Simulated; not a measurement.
In doubt: masses and optical values from hybrid runs of this build are listed as unsure (in some of the runs), which bears on the screening that GW takes from such a start.

Two G0W0 runs on Ga2Se3 (Cc).

It takes space group Cc (No. 9, monoclinic). The conventional cell has a = 6.660 Å, b = 11.650 Å, c = 6.660 Å, α = 90.00°, β = 108.12°, γ = 90.00°. Nearest to Ga lie 4 Se at 2.32 to 2.47 Å. Nearest to Ga lie 4 Se at 2.34 to 2.48 Å. Nearest to Se lie 3 Ga at 2.47 Å. Nearest to Se lie 3 Ga at 2.42 to 2.48 Å. Nearest to Se lie 2 Ga at 2.32 to 2.34 Å. Farther neighbours and most contacts between anions are not listed.

```cif
data_structure
_symmetry_space_group_name_H-M 'P 1'
_symmetry_Int_Tables_number 1
_cell_length_a 6.7097
_cell_length_b 6.7097
_cell_length_c 6.6600
_cell_angle_alpha 98.879
_cell_angle_beta 98.879
_cell_angle_gamma 120.489
_cell_volume 245.56
loop_
_atom_site_label
_atom_site_type_symbol
_atom_site_fract_x
_atom_site_fract_y
_atom_site_fract_z
_atom_site_occupancy
Ga1 Ga 0.21310 0.72670 0.99670 1
Ga2 Ga 0.72670 0.21310 0.49670 1
Ga3 Ga 0.57980 0.42020 0.00000 1
Ga4 Ga 0.42020 0.57980 0.50000 1
Se5 Se 0.61610 0.10170 0.10730 1
Se6 Se 0.10170 0.61610 0.60730 1
Se7 Se 0.25040 0.41400 0.11160 1
Se8 Se 0.41400 0.25040 0.61160 1
Se9 Se 0.94810 0.78950 0.13680 1
Se10 Se 0.78950 0.94810 0.63680 1
```

The cell and positions come from the Crystallography Open Database and are kept as given unless a step says otherwise.

The first (start LDA, 2×2×2 mesh, 476 empty bands, screening to 90 eV, PAW set soft_1 files; 1 × NVIDIA H100 80GB HBM3 (shared by 6 runs) with 3 threads of AMD EPYC 7R13 (Zen 3), shared host) gave, on its mesh: starting gap 0.98 eV, G0W0 gap 1.94 eV, RPA ε∞ (mean) 16.30, 22 s.

**Question.** The second changes start from LDA to HSE06 and mesh from 2×2×2 to 4×4×2. What does it give?

It gave: starting gap 2.13 eV, G0W0 gap 2.65 eV, RPA ε∞ (mean) 5.99, 3.7 min. The G0W0 gap moves by +0.72 eV, +1.16 eV from the start and −0.44 eV from the correction. Σc changes by −0.26 eV at the valence top and +0.45 eV at the conduction bottom, and Σx − Vxc between them by −1.15 eV.

Limits: not at the basis limit; no spin-orbit coupling; coarse k mesh.

[Paths, hosts, dates, memory and timing lines, banners, echoed tables and standing remarks are left out of the program output.]

[Logs are printed without paths, hosts, clocks, repeated set-up lines and the standing remarks that a program may print on its own settings, such as how far it seeks lower states.]

[Runs of the session that timed out or met a known fault of the program may be left out.]

[Cells called generated may have been cut or substituted from an entry of the Crystallography Open Database or the Materials Project.]

[Hosts, paths, dates, database ids (printed as entryN), source tags and the programs' standing remarks are cut or masked in the printed files.]
